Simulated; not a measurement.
Computed results, one entry a study.

## Angle-resolved view of monolayer T-MgI2, strain +1 %

The cell holds 3 atoms: 2 I and 1 Mg. Its edges and angles: a = 4.181 Å, b = 4.181 Å, c = 18.440 Å, α = 90.0°, β = 90.0°, γ = 120.0°. It derives from MgI2. How the cell was made: sheets cut from a layered crystal; 1 sheet; biaxial strain (%): 1.; then relaxed. Regions: L1, 1 atom (1 I); L2, 1 atom (1 Mg); L3, 1 atom (1 I). Vacuum lies along c.

```xyz
3
Lattice="4.1814 0.0000 0.0000 -2.0907 3.6212 0.0000 0.0000 0.0000 18.4400" Properties=species:S:1:pos:R:3
I     0.0000    2.4141   10.8647
Mg    0.0000    0.0000    9.2200
I     2.0907    1.2071    7.5753
```

| Quantity | Value |
| --- | --- |
| method | DFT, PBEsol, plane-wave PAW, scalar-relativistic; PAW set soft_1 |
| program | unnamed code |
| settings of one run | cutoff 420 eV, 6×6×1 k-mesh, Fermi-Dirac occupations, smearing width 0.02 eV, photon energies (21.2, 150, 1486.7, 5950, 8047.8) eV, gaussian fwhm 0.3 eV, lorentzian fwhm at zero 0.1 eV, lorentzian slope 0.08 eV per eV, sample temperature 20 K, light unpolarised, analyser angle 54.7 deg from the beam (unpolarised) or the polarisation (linear), emission gaussian fwhm 0.3 eV, emission angle 75 deg from the normal, DOS method Gaussian, spectral half width 0.15 eV, supercell matrix ([1, 0, 0], [0, 1, 0], [0, 0, 1]), primitive lattice ([4.1814, 0.0, 0.0], [-2.0907, 3.621199, 0.0], [0.0, 0.0, 18.44]) Å, paw, PAW set soft 1 |
| cost | 2 runs, 8.8 s in all on 4 threads of Arm Neoverse V1, shared host (the runs of this entry) |
| notes | Spin–orbit coupling is left out, which matters for the heavy atoms here. The affinity uses the Kohn–Sham gap, which is too small, so the true affinity is lower and the true ionisation potential usually higher. |
| ionisation potential | 6.49 eV |
| electron affinity (Kohn–Sham) | 2.83 eV |

The valence top of monolayer T-MgI2, strain +1 % lies 6.49 eV below the vacuum and the lowest empty level 2.83 eV. The gap on the path is indirect, from Γ to M.

[Logs are printed without paths, hosts, clocks, repeated set-up lines and the standing remarks that a program may print on its own settings, such as how far it seeks lower states.]

[Hosts, paths, dates, database ids (printed as entryN), source tags and the programs' standing remarks are cut or masked in the printed files.]

[Maps of the electrostatic potential energy from the program leave out the sawtooth potential of an applied field or a dipole correction, so their vacuum need not be flat; work functions include it.]
